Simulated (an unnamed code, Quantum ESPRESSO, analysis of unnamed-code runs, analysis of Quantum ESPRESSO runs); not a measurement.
# Local vibrational mode of the N3VH centre in diamond (PBE) (Quantum ESPRESSO), part 2 of 3

Subject: N3VH centre in diamond. Wanted: its local vibrational mode, in one set-up (PBE, GBRV 1.5 PBE, 64-site cell, PBE lattice, k: the zone centre alone, anharmonic cut along the mode, start relaxed with the unnamed code). The model is a cell of 64 host atoms with 1 site emptied, N put on another atom's site, N put on another atom's site, N put on another atom's site and H put in between. The frequencies come from force constants among the defect atom and its neighbours, with the masses of the isotopes named.

Quantum ESPRESSO 7.5; PBE, GBRV 1.5 PBE, 64-site cell, PBE lattice, k: the zone centre alone, anharmonic cut along the mode, start relaxed with the unnamed code.

So far. Step 2 (Relaxation, charge 0): Neighbours of the added atoms: H64: C48 1.08, N41 1.96, N26 1.96 Å.

## 3. Atom N4 moved by 0.015 A along x

Force constants come from the forces after small displacements; symmetry gives the rest. One such run is shown.

This step: Quantum ESPRESSO plane-wave DFT, PBE, GBRV 1.5 PBE potentials; single point of a defect supercell.

The input, pw.in:

```
&CONTROL
  calculation = 'scf'
  prefix = 'pwscf'
  outdir = './tmp'
  pseudo_dir = './pseudo'
  tprnfor = .true.
  disk_io = 'low'
/
&SYSTEM
  ibrav = 0
  nat = 64
  ntyp = 3
  ecutwfc = 45
  ecutrho = 360
  nbnd = 132
  occupations = 'smearing'
  smearing = 'fd'
  degauss = 0.00073499
  nosym = .true.
/
&ELECTRONS
  conv_thr = 1d-10
  electron_maxstep = 100
  mixing_beta = 0.5
/
ATOMIC_SPECIES
C     12.0110 c_pbe_v1.2.uspp.F.UPF
N     14.0070 n_pbe_v1.2.uspp.F.UPF
H      1.0080 h_pbe_v1.4.uspp.F.UPF
CELL_PARAMETERS angstrom
   7.1418068620    0.0000000000    0.0000000000
   0.0000000000    7.1418068620    0.0000000000
   0.0000000000    0.0000000000    7.1418068620
ATOMIC_POSITIONS crystal
C     -0.0015785062   -0.0017071358    0.2499114013
C     -0.0015655607    0.2497276791   -0.0018194758
[... 1 atom line left out ...]
N      0.2400859274    0.2378579400    0.2374907909
C      0.1258326729    0.1257038361    0.3690505780
[... 7 atom lines left out ...]
C      0.1258321438    0.3802721462    0.6236187119
C      0.3803987266    0.1257025356    0.6236200206
[... 5 atom lines left out ...]
C      0.1253130159    0.6243290335    0.3799118266
[... 5 atom lines left out ...]
N      0.2379878103    0.5118314595    0.5114647282
[... 3 atom lines left out ...]
C      0.3695409639    0.6243309525    0.6241382626
[... 5 atom lines left out ...]
C      0.6244572917    0.1251839903    0.3799123126
[... 4 atom lines left out ...]
N      0.5119581608    0.2378562512    0.5114657537
[... 3 atom lines left out ...]
C      0.6244565836    0.3694117580    0.6241375517
[... 2 atom lines left out ...]
C      0.5075583733    0.5074256520    0.2419011688
[... 15 atom lines left out ...]
H      0.4205523048    0.4204001494    0.3289451371
K_POINTS gamma
```

Run with:

```
$ OMP_NUM_THREADS=1 pw.x -in pw.in > pw.out
```

Log:

```text
[banner, memory and clock lines left out]
          URL

     gamma-point specific algorithms are used

     G-vector sticks info

     bravais-lattice index     =            0
     lattice parameter (alat)  =      13.4961  a.u.
     unit-cell volume          =    2458.2209 (a.u.)^3
     number of atoms/cell      =           64
     number of atomic types    =            3
     number of electrons       =       256.00
     number of Kohn-Sham states=          132
     kinetic-energy cutoff     =      45.0000  Ry
     charge density cutoff     =     360.0000  Ry
     scf convergence threshold =      1.0E-10
     mixing beta               =       0.5000
     number of iterations used =            8  plain     mixing
     Exchange-correlation=  SLA  PW   PBX  PBC
                           (   1   4   3   4   0   0   0)

     celldm(1)=  13.496059  celldm(2)=   0.000000  celldm(3)=   0.000000
     celldm(4)=   0.000000  celldm(5)=   0.000000  celldm(6)=   0.000000

     crystal axes: (cart. coord. in units of alat)
               a(1) = (   1.000000   0.000000   0.000000 )
               a(2) = (   0.000000   1.000000   0.000000 )
               a(3) = (   0.000000   0.000000   1.000000 )

     reciprocal axes: (cart. coord. in units 2 pi/alat)
               b(1) = (  1.000000  0.000000  0.000000 )
               b(2) = (  0.000000  1.000000  0.000000 )
               b(3) = (  0.000000  0.000000  1.000000 )

     PseudoPot. # 1 for C  read from file:
     c_pbe_v1.2.uspp.F.UPF
     Pseudo is Ultrasoft + core correction, Zval =  4.0
     Generated by new atomic code, or converted to UPF format
     Using radial grid of  721 points,  4 beta functions with:
                l(1) =   0
                l(2) =   0
                l(3) =   1
                l(4) =   1
     Q(r) pseudized with  8 coefficients,  rinner =    1.100   1.100   1.100

     PseudoPot. # 2 for N  read from file:
     n_pbe_v1.2.uspp.F.UPF
     Pseudo is Ultrasoft + core correction, Zval =  5.0
     Generated by new atomic code, or converted to UPF format
     Using radial grid of  729 points,  4 beta functions with:
                l(1) =   0
                l(2) =   0
                l(3) =   1
                l(4) =   1
     Q(r) pseudized with  8 coefficients,  rinner =    0.900   0.900   0.900

     PseudoPot. # 3 for H  read from file:
     h_pbe_v1.4.uspp.F.UPF
     Pseudo is Ultrasoft, Zval =  1.0
     Generated by new atomic code, or converted to UPF format
     Using radial grid of  615 points,  2 beta functions with:
                l(1) =   0
                l(2) =   0
     Q(r) pseudized with  8 coefficients,  rinner =    0.700

     atomic species   valence    mass     pseudopotential
     C                 4.00    12.01100     C ( 1.00)
     N                 5.00    14.00700     N ( 1.00)
     H                 1.00     1.00800     H ( 1.00)

     No symmetry found

   Cartesian axes

     site n.     atom                  positions (alat units)
         1        C      tau(   1) = (  -0.0015785  -0.0017071   0.2499114  )
         2        C      tau(   2) = (  -0.0015656   0.2497277  -0.0018195  )
         3        C      tau(   3) = (   0.2498584  -0.0016928  -0.0018195  )
         4        N      tau(   4) = (   0.2400859   0.2378579   0.2374908  )
         5        C      tau(   5) = (   0.1258327   0.1257038   0.3690506  )
         6        C      tau(   6) = (   0.1253122   0.3694107   0.1249930  )
         7        C      tau(   7) = (   0.3695403   0.1251855   0.1249939  )
         8        C      tau(   8) = (   0.0003737   0.0002451   0.7490771  )
         9        C      tau(   9) = (   0.0028503   0.2522919   0.4970307  )
        10        C      tau(  10) = (   0.2524199   0.0027210   0.4970303  )
        11        C      tau(  11) = (   0.2524182   0.2522910   0.7466014  )
[...]
26        N      tau(  26) = (   0.2379878   0.5118315   0.5114647  )
[...]
41        N      tau(  41) = (   0.5119582   0.2378563   0.5114658  )
[...]
59        C      tau(  59) = (   0.7491930   0.7490648   0.7495979  )
        60        C      tau(  60) = (   0.6242212   0.6240917   0.8733411  )
        61        C      tau(  61) = (   0.6242331   0.8734003   0.6251016  )
        62        C      tau(  62) = (   0.8735275   0.6241039   0.6251019  )
        63        C      tau(  63) = (   0.8746602   0.8745309   0.8747907  )
        64        H      tau(  64) = (   0.4205523   0.4204001   0.3289451  )

     number of k points=     1  Fermi-Dirac smearing, width (Ry)=  0.0007
                       cart. coord. in units 2pi/alat
        k(    1) = (   0.0000000   0.0000000   0.0000000), wk =   2.0000000

     Dense  grid:   141621 G-vectors     FFT dimensions: (  81,  81,  81)

     Smooth grid:    50189 G-vectors     FFT dimensions: (  60,  60,  60)

     Initial potential from superposition of free atoms

     starting charge     255.9975, renormalised to     256.0000
     Starting wfcs are  253 randomized atomic wfcs

     Self-consistent Calculation

     iteration #  1     ecut=    45.00 Ry     beta= 0.50
     Davidson diagonalization with overlap
     ethr =  1.00E-02,  avg # of iterations =  2.0

     total energy              =    -749.77356772 Ry
     estimated scf accuracy    <       3.88703746 Ry

     iteration #  2     ecut=    45.00 Ry     beta= 0.50
     Davidson diagonalization with overlap
     ethr =  1.52E-03,  avg # of iterations =  2.0

     total energy              =    -749.74572453 Ry
     estimated scf accuracy    <       0.56789623 Ry

     iteration #  3     ecut=    45.00 Ry     beta= 0.50
     Davidson diagonalization with overlap
     ethr =  2.22E-04,  avg # of iterations =  2.0

     total energy              =    -749.78962208 Ry
     estimated scf accuracy    <       0.01523641 Ry

     iteration #  4     ecut=    45.00 Ry     beta= 0.50
     Davidson diagonalization with overlap
     ethr =  5.95E-06,  avg # of iterations = 14.0

     total energy              =    -749.79360133 Ry
     estimated scf accuracy    <       0.00236569 Ry

     iteration #  5     ecut=    45.00 Ry     beta= 0.50
     Davidson diagonalization with overlap
     ethr =  9.24E-07,  avg # of iterations =  6.0

     total energy              =    -749.79412837 Ry
     estimated scf accuracy    <       0.00028805 Ry

     iteration #  6     ecut=    45.00 Ry     beta= 0.50
     Davidson diagonalization with overlap
     ethr =  1.13E-07,  avg # of iterations =  2.0

     total energy              =    -749.79417590 Ry
     estimated scf accuracy    <       0.00003509 Ry

     iteration #  7     ecut=    45.00 Ry     beta= 0.50
     Davidson diagonalization with overlap
     ethr =  1.37E-08,  avg # of iterations =  4.0

     total energy              =    -749.79418426 Ry
     estimated scf accuracy    <       0.00000566 Ry

     iteration #  8     ecut=    45.00 Ry     beta= 0.50
     Davidson diagonalization with overlap
     ethr =  2.21E-09,  avg # of iterations =  3.0

     total energy              =    -749.79418567 Ry
     estimated scf accuracy    <       0.00000030 Ry

     iteration #  9     ecut=    45.00 Ry     beta= 0.50
     Davidson diagonalization with overlap
     ethr =  1.16E-10,  avg # of iterations =  4.0

     total energy              =    -749.79418576 Ry
     estimated scf accuracy    <       0.00000006 Ry

     iteration # 10     ecut=    45.00 Ry     beta= 0.50
     Davidson diagonalization with overlap
     ethr =  2.41E-11,  avg # of iterations =  3.0

     total energy              =    -749.79418578 Ry
     estimated scf accuracy    <          5.9E-09 Ry

     iteration # 11     ecut=    45.00 Ry     beta= 0.50
     Davidson diagonalization with overlap
     ethr =  2.29E-12,  avg # of iterations =  3.0

     total energy              =    -749.79418578 Ry
     estimated scf accuracy    <          2.2E-09 Ry

     iteration # 12     ecut=    45.00 Ry     beta= 0.50
     Davidson diagonalization with overlap
     ethr =  8.68E-13,  avg # of iterations =  2.0

     total energy              =    -749.79418578 Ry
     estimated scf accuracy    <          2.6E-10 Ry

     iteration # 13     ecut=    45.00 Ry     beta= 0.50
     Davidson diagonalization with overlap
     ethr =  1.01E-13,  avg # of iterations =  3.0

     total energy              =    -749.79418578 Ry
     estimated scf accuracy    <          1.9E-10 Ry

     iteration # 14     ecut=    45.00 Ry     beta= 0.50
     Davidson diagonalization with overlap
     ethr =  1.00E-13,  avg # of iterations =  2.0

     End of self-consistent calculation

          k = 0.0000 0.0000 0.0000 (  6267 PWs)   bands (ev):

    -8.6467  -7.0443  -7.0313  -6.5614  -6.1659  -6.1655  -5.9296  -4.9863
    -4.9809  -4.3866  -4.0229  -4.0215  -3.9951  -3.9724  -3.9703  -3.8835
    -3.8264  -3.8249  -3.4966  -2.8808  -2.8677  -2.8624  -2.5075  -0.3837
    -0.3744  -0.3475  -0.2935  -0.2869  -0.2479   0.1281   0.1386   0.3123
     0.5106   0.6556   0.6559   0.7821   0.9012   0.9070   0.9854   1.0181
     1.0200   1.1262   1.1267   1.1479   2.6120   3.8071   3.8942   3.9061
     4.0234   4.0900   4.0940   4.1926   4.2003   4.3068   4.3802   4.3808
     4.5538   4.5559   4.5777   4.6405   4.6428   4.7205   4.7584   4.7595
     4.7621   4.9197   5.0210   5.0227   5.0606   5.1702   5.1721   5.2059
     5.3250   5.3278   5.4239   5.4530   5.4545   5.8566   6.0008   6.0070
     6.5723   6.5973   6.6115   6.6155   6.9021   6.9105   6.9109   8.2186
     8.2938   8.2973   8.3908   8.4012   8.5479   8.5893   8.5942   8.6882
     8.8355   8.8377   8.8818   8.9183   8.9191   9.0325   9.2878   9.2899
     9.4928   9.5709   9.5828   9.6404   9.9520   9.9883   9.9905  10.0082
    10.0247  10.0258  10.1310  10.1315  10.1354  10.1580  10.1589  10.2162
    10.2378  10.2393  11.7486  11.9489  11.9517  13.1115  13.4324  13.4455
    17.1900  17.3233  17.3343  17.5529

     the Fermi energy is    14.3530 ev

!    total energy              =    -749.79418578 Ry
     estimated scf accuracy    <          1.2E-11 Ry
     smearing contrib. (-TS)   =       0.00000000 Ry
     internal energy E=F+TS    =    -749.79418578 Ry

     The total energy is F=E-TS. E is the sum of the following terms:
     one-electron contribution =     234.82926977 Ry
     hartree contribution      =      71.65994205 Ry
     xc contribution           =    -238.14157111 Ry
     ewald contribution        =    -818.14182649 Ry

     convergence has been achieved in  14 iterations

     Forces acting on atoms (cartesian axes, Ry/au):

     atom    1 type  1   force =     0.00115898    0.00149949   -0.00106234
     atom    2 type  1   force =     0.00117636   -0.00096736    0.00151569
     atom    3 type  1   force =    -0.00038386   -0.00026102   -0.00027244
     atom    4 type  2   force =    -0.02220335    0.00394597    0.00443980
     atom    5 type  1   force =     0.00612780    0.00048577   -0.00132967
     atom    6 type  1   force =     0.00608930   -0.00123612    0.00039499
     atom    7 type  1   force =     0.00516893   -0.00289085   -0.00288819
     atom    8 type  1   force =     0.00003188    0.00003314   -0.00004752
     atom    9 type  1   force =     0.00085094    0.00070438   -0.00099388
     atom   10 type  1   force =    -0.00080819   -0.00041461    0.00034423
[...]
atom   60 type  1   force =    -0.00001647    0.00003974   -0.00005004
     atom   61 type  1   force =    -0.00000900   -0.00002968    0.00001416
     atom   62 type  1   force =    -0.00002142   -0.00001269   -0.00004662
     atom   63 type  1   force =     0.00000520    0.00006303    0.00000815
     atom   64 type  3   force =    -0.00000688    0.00001493    0.00013069

     Total force =     0.025923     Total SCF correction =     0.000009
```

## 4. Local vibrational modes

Analysis of the runs above: force constants by central differences of Quantum ESPRESSO plane-wave DFT, PBE, GBRV 1.5 PBE potentials forces among the atoms nearest to a defect, the others at rest.

The modes with the largest weight on the probed atoms (the light atom of a pair), for the masses of each isotope. Modes of the displaced atoms (local only where they lie over the host's phonons):

```tsv
isotopes	mode (cm⁻¹)	share of the defect atoms
H	3250	0.926
H	1329	0.832
H	1329	0.832
```

(Continued in part 3 of 3.)

[Logs are printed without paths, hosts, clocks, repeated set-up lines and the standing remarks that a program may print on its own settings, such as how far it seeks lower states.]

[Hosts, paths, dates, database ids (printed as entryN), source tags and the programs' standing remarks are cut or masked in the printed files.]

[For some hosts the program warned that the k-mesh of the response run may be too coarse for force constants and the static dielectric constant; such warnings are not shown here.]
